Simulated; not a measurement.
# AlN (F-43m): F_N, q = −1, part 2 of 2

Wanted: the geometry of F_N at charge −1 in AlN (F-43m), and the states that it brings. We take a cell of 54 host atoms with 1 N taken out and 1 F put in.

Plane-wave PAW DFT, r2SCAN; relaxation and single points of a defect supercell at fixed charge in a uniform background.

So far: Starting point; Relaxation, r2SCAN.

## (3) Levels and charges at this geometry

Level of this step: plane-wave PAW DFT, r2SCAN; single point of a charged defect supercell on the structure relaxed with r2SCAN; PAW set soft_1.

The relaxed structure is kept and the sampling changed to a 2×2×2 shifted mesh. This run also reports how far each state near the gap is spread, and the spin density at the nuclei.

The sampling is now a 2×2×2 shifted mesh.

qm1_M1.point/input.yaml reads:

```yaml
crystal:
  checkpoint: "../qm1_M1.relax.run"
  host: checkpoint
total_charge: -1
basis:
  ecutwfc: 500
  xc_grid: 2
hamiltonian:
  xc: r2scan
  pseudopotentials: { kind: paw, paw: { folder: soft_1 } }
kpoints:
  mp_grid: { grid: [2, 2, 2], shift: [0.5, 0.5, 0.5] }
magnetization:
  spin_polarized: true
  initial_magnetization: 1
  spin_locking: { lock_magnetization: hard }
scf:
  occupations: { method: fermi_dirac, width: 0.01 }
  max_iter: 80
output:
  forces: true
  eigenvalues: true
  charged_corrections:
    epsilon: 4.64
    static_epsilon: 8.51
    defect_position: [0.416667, 0.416667, 0.416667]
  eigenstates: { localisation: true }
  populations: true
  efg: {}
checkpoint:
  read: "../qm1_M1.relax.run"
  write: "../qm1_M1.point.run"
  compress: false
  write_wavefunctions: false
  write_every: 100000
```

Command:

```sh
dft run input.yaml --threads 4 --pin off --max-ram 7536MiB --backend cpu --events-out ev --progress --plain --runs-dir out
```

Numbers of over 12 decimals in the logs are rounded to 6 here.

Output:

```text
[...]
crystal.checkpoint: the structure is that of <dir>, a `relax` run, at its step 21: its result, under r2scan at a charge of -1 e; 54 atoms read, 0 with a starting moment; crystal.structure_sha256 for this input is
[...]
Crystal: 54 atoms, lattice volume = 563.102 Å³
Basis set: ecut = 500 eV, 14331 PW (Γ), exchange–correlation on 144×144×144 points (8 copies of the dense FFT grid, shifted against one another)
Bands: 164, of which v1, the nominal top of the filled ones, is band 110 counted from 1 (109 counted from 0)
Symmetry: 1 space group operations
[...]
k-points: 4 of 8 (time reversal used)
[...]
Stability of the state it starts from, as read at its close in the collinear treatment: not read, because the mixer in use, unlike msr1, does not test its closes by its own steps (another_mixer); its run was given moments
Starting moments: Σ|m| = 1 μB on 54 of 54 sites; this step starts from the density that it was given
[...]
SCF iter  11: F=-25476.590616 eV  HF=-25476.590616 eV  |F-HF|=1.99e-9  |Δ(HF+E_count)|=   2.01e-8  Δρ=8.47e-7 (↑8.47e-7 ↓8.27e-7)  dr2=1.20e-8  dr2_τ=1.08e-10  dr2_m=2.57e-10  M=1.000 μB ∫|m|=1.240 μB  ethr=2.51e-11  ⟨swp⟩=3.6  Hψ=3075  notcnv=0
SCF 1 converged in 11 iterations: F = -25476.590616 eV  dr2 = 1.20e-8
[...]
this state was not tested for a lower state beside it, because the mixer in use, unlike msr1, does not test its closes by its own steps (another_mixer; see scf.mixing.algorithm and scf.lower_state_search)
SCF converged after 11 iterations
Magnetization: 1.0000 μB (110.0000 up, 109.0000 down)
Absolute magnetization: 1.2465 μB (∫|ρ↑−ρ↓|, with the PAW one-centre terms)
[...]
Per-site moments (μB) at R_I (Å): [(0.000224924, 0.778565), (0.000289295, 0.773652), (-0.000113558, 0.765681), [... 51 left out ...]
Free energy (F): -25476.590616 eV
[...]
Internal energy: -25476.590616 eV  (E = F + TS)
E sigma→0 (E₀):  -25476.590616 eV
Fermi energy:    10.634575 (↑ 10.634576, ↓ 9.617114) eV
[...]
--- Forces (eV/Å), atoms counted from 1 ---
  atom   1  Al     0.04781217     0.04101691     0.04353798
  atom   2  N     -0.02885674    -0.00536493    -0.04002740
  [... 7 atoms left out ...]
  atom  10  N     -0.06992550    -0.05491286    -0.03268977
  [... 5 atoms left out ...]
  atom  16  N     -0.01758441    -0.06526070     0.06875554
  [... 5 atoms left out ...]
  atom  22  N     -0.00348944    -0.04905361     0.00994923
  [... 3 atoms left out ...]
  atom  26  N     -0.03815668    -0.03195277    -0.06225336
  atom  27  Al     0.17967023     0.04866666     0.13403274
  atom  28  F     -0.07572269    -0.05495354    -0.01428888
  atom  29  Al     0.03876865    -0.10892414    -0.01020553
  [... 3 atoms left out ...]
  atom  33  Al    -0.04243140    -0.07997824    -0.21972385
  atom  34  N     -0.14701336    -0.00379650    -0.03870755
  [... 10 atoms left out ...]
  atom  45  Al    -0.10155671     0.01243959    -0.06351706
  [... 9 atoms left out ...]
  max |Σ_I F_I| component: 1.66e-2 eV/Å
--- PAW observables at the nuclei: V_zz in 10²¹ V/m², potentials from the cell's mean, atoms counted from 1 ---
  [... 18 lines on atoms farther from the defect left out ...]
  atom  10  N  V_zz =    -0.696609   η = 0.0361   by run symmetry: allowed
            electrostatic potential = -516.748436 V   contact ρ = 1411.129079 e/Å³   contact ρ_s (e/Å³): all electrons +0.276117, valence +0.302092
  [... 10 lines on atoms farther from the defect left out ...]
  atom  16  N  V_zz =    +0.529817   η = 0.1691   by run symmetry: allowed
[...]
atom  22  N  V_zz =    +0.580643   η = 0.5186   by run symmetry: allowed
[...]
atom  26  N  V_zz =    +0.370420   η = 0.3051   by run symmetry: allowed
[...]
atom  27  Al V_zz =    +0.829669   η = 0.8857   by run symmetry: allowed
[...]
atom  28  F  V_zz =    -4.955911   η = 0.5246   by run symmetry: allowed
[...]
atom  29  Al V_zz =    +3.368373   η = 0.5808   by run symmetry: allowed
[...]
atom  33  Al V_zz =    +0.983447   η = 0.6299   by run symmetry: allowed
[...]
atom  34  N  V_zz =    +0.585344   η = 0.6355   by run symmetry: allowed
[...]
atom  45  Al V_zz =    +2.902920   η = 0.7393   by run symmetry: allowed
[...]
--- Charged-cell corrections in eV (Makov–Payne, q = -1.000 e, ε = 4.640 of the electrons, 8.510 with the ions) ---
[...]
E_corr1          = +0.542727  (monopole, q²α_M/2εL)
  F Makov-Payne    = n/a  (the rows are of the electrons' constant alone; dft place-levels tells what screens the charge)
[...]
--- Band table (eV; the first three rows and the last of 8) ---
[...]
[... further k-points left out ...]
--- Löwdin populations: 54 sites ---
  site symbol       q [e]    m [muB]
     0     Al      1.8928     0.0012
     1      N      6.0613     0.0007
  [... 7 atoms left out ...]
     9      N      6.0629     0.0307
  [... 5 atoms left out ...]
    15      N      6.0376    -0.0039
  [... 5 atoms left out ...]
    21      N      6.0437     0.0238
  [... 3 atoms left out ...]
    25      N      6.0425    -0.0083
    26     Al      2.2513     0.1047
    27      F      7.4528     0.0076
    28     Al      2.0071     0.1606
  [... 3 atoms left out ...]
    32     Al      2.2662     0.1109
    33      N      6.0451     0.0316
  [... 10 atoms left out ...]
    44     Al      2.0401     0.1816
  [... 9 atoms left out ...]
  spilling = 0.008296 (of n_electrons = 219.000000)
```

Elapsed: 94 s, on 4 threads of Arm Neoverse V2, shared host; peak memory 3 GiB; 6 min of CPU time.

In the SCF lines HF is the Harris–Foulkes energy and dr2 the Hartree energy of the density residual, in eV; the loop may stop once dr2 is under the threshold and the program's other checks hold. Hψ counts applications of the Hamiltonian.

Under r2SCAN at a 2×2×2 shifted mesh the largest force component on this structure is 0.22 eV/Å, so it isn't at rest in these settings.

States next to the filling edge at the first k-point, on the run's own zero (eigenstates.tsv). The participation number counts the atoms that a state is spread over, of 54; bands count from 0.

| spin | band | energy (eV) | occupation | participation | largest share on | share |
| --- | --- | --- | --- | --- | --- | --- |
| down | 103 | 6.397 | 1.00 | 26.3 | N24 | 0.08 |
| down | 104 | 6.451 | 1.00 | 26.4 | N40 | 0.08 |
| down | 105 | 6.491 | 1.00 | 27.2 | N40 | 0.08 |
| down | 106 | 6.647 | 1.00 | 25.8 | N40 | 0.08 |
| down | 107 | 6.693 | 1.00 | 26.9 | N40 | 0.07 |
| down | 108 | 7.919 | 1.00 | 9.4 | Al33 | 0.20 |
| down | 109 | 11.465 | 0.00 | 22.3 | Al33 | 0.13 |
| down | 110 | 11.727 | 0.00 | 22.4 | Al45 | 0.11 |
| down | 111 | 11.867 | 0.00 | 42.5 | Al27 | 0.07 |
| down | 112 | 11.914 | 0.00 | 47.4 | Al27 | 0.03 |
| down | 113 | 11.983 | 0.00 | 42.2 | Al45 | 0.06 |
| up | 104 | 6.435 | 1.00 | 25.7 | N40 | 0.09 |
| up | 105 | 6.479 | 1.00 | 27.3 | N40 | 0.08 |
| up | 106 | 6.634 | 1.00 | 25.7 | N40 | 0.07 |
| up | 107 | 6.682 | 1.00 | 26.4 | N30 | 0.08 |
| up | 108 | 7.602 | 1.00 | 11.3 | Al33 | 0.18 |
| up | 109 | 10.294 | 1.00 | 13.7 | Al45 | 0.13 |
| up | 110 | 11.522 | 0.00 | 26.3 | Al27 | 0.11 |
| up | 111 | 11.674 | 0.00 | 25.2 | Al29 | 0.11 |
| up | 112 | 11.885 | 0.00 | 43.6 | Al27 | 0.05 |
| up | 113 | 11.925 | 0.00 | 47.1 | Al11 | 0.03 |
| up | 114 | 12.334 | 0.00 | 43.2 | Al33 | 0.06 |

Under r2SCAN at the first k-point of a 2×2×2 shifted mesh, the highest filled state is spin up, spread over 14 of 54 atoms, and the lowest empty one, 1.17 eV above it, is spin down, spread over 22 of 54 atoms.

Löwdin populations of the atoms near the centre, and their excess over far atoms of the same element, which can also hold differences between inequivalent host sites (the log counts sites from 0):

```csv
atom,distance from the centre (Å),electrons,excess
F28,1.73,7.453,-
Al33,1.81,2.266,0.366
Al27,1.83,2.251,0.351
Al45,1.97,2.040,0.140
Al29,1.99,2.007,0.107
N16,3.05,6.038,-0.020
N26,3.06,6.042,-0.015
N22,3.09,6.044,-0.013
```

The atoms' spheres hold 0.28 of the 1 μB, none over 0.04 μB.

Isotropic hyperfine couplings from the contact spin densities (Fermi contact term with core polarisation, no dipolar part), the largest:

```
atom  isotope  distance from the centre (Å)  contact spin density (e/Å³)  A (MHz)
Al45     27Al                          1.97                        0.958    165.4
Al29     27Al                          1.99                        0.795    137.3
Al27     27Al                          1.83                        0.583    100.7
Al33     27Al                          1.81                        0.371     64.0
 F28      19F                          1.73                       0.0424     26.5
 Al7     27Al                          4.75                        0.123     21.3
 N44      14N                          3.16                        0.428     20.5
 N12      14N                          3.13                        0.367     17.6
Al21     27Al                          4.76                       0.0973     16.8
 N34      14N                          3.10                        0.338     16.2
```

From the caveats of place-levels on the r2SCAN run of this state at a 2×2×2 shifted mesh, each cut to its opening words:

- charge −1 (1 μB): its alignment with the host at atomic sites is doubtful: the mean over the far sites moves by +0.0986 eV from their farther parts to their nearer, more than [...]
- charge −1 (1 μB): flagged: stability check not made

## (4) Results

```yaml
charge: −1
total_moment: 1.00 μB, locked in the input
energy_gained_in_the_first_finished_relaxation_of_this_state_as_set_up: 3.89 eV, from the randomly displaced start
largest_displacement_from_the_ideal_sites: 1.72 Å
neighbours_of_f28: Al 1.78, Al 1.78, Al 2.08, Al 2.13, N 2.33, N 2.35, N 2.35, N 2.37 Å
move_of_f28_off_its_site: 1.72 Å
highest_filled_state_at_the_first_k_point: spin up, spread over 14 of 54 atoms
lowest_empty_state_at_the_first_k_point: 1.17 eV above it, spin down, spread over 22 of 54 atoms
```

At charge −1 the cell relaxes by 3.89 eV from its start (a figure that depends in part on that start) in its first finished relaxation; after the last one (r2SCAN) atoms stand up to 1.72 Å from the ideal sites; at the first k-point the highest filled state is spread over 14 of 54 atoms and the lowest empty one lies 1.17 eV above it. place-levels (r2SCAN) holds charge −1 at 1 μB, and puts (0/−1) at 4.44 eV above the valence top, with a gap of 3.92 eV. The energy fell by 3.895 eV from the randomly displaced start; against the sites as typed, F28 ends farthest off, by 1.72 Å, once the mean shift is taken out. F28 ends 1.73 Å from where it was put, so the defect's name tells the start alone. Against a neutral run at the same places, place-levels reads the difference in charge as narrow (1.25 Å where it is widest against the cell, wide from 1.31 Å); the carrier so read can be that of either run. Limits: r2SCAN makes the gap too small and tends to spread out bound carriers; force components of up to 0.22 eV/Å remain in a run at the final settings.

[Logs are printed without paths, hosts, clocks, repeated set-up lines and the standing remarks that a program may print on its own settings, such as how far it seeks lower states.]

[Hosts, paths, dates, database ids (printed as entryN), source tags and the programs' standing remarks are cut or masked in the printed files.]

[A defect's name tells the site on which it was built; relaxed atoms can leave that site.]

[For some hosts the program warned that the k-mesh of the response run may be too coarse for force constants and the static dielectric constant; such warnings are not shown here.]
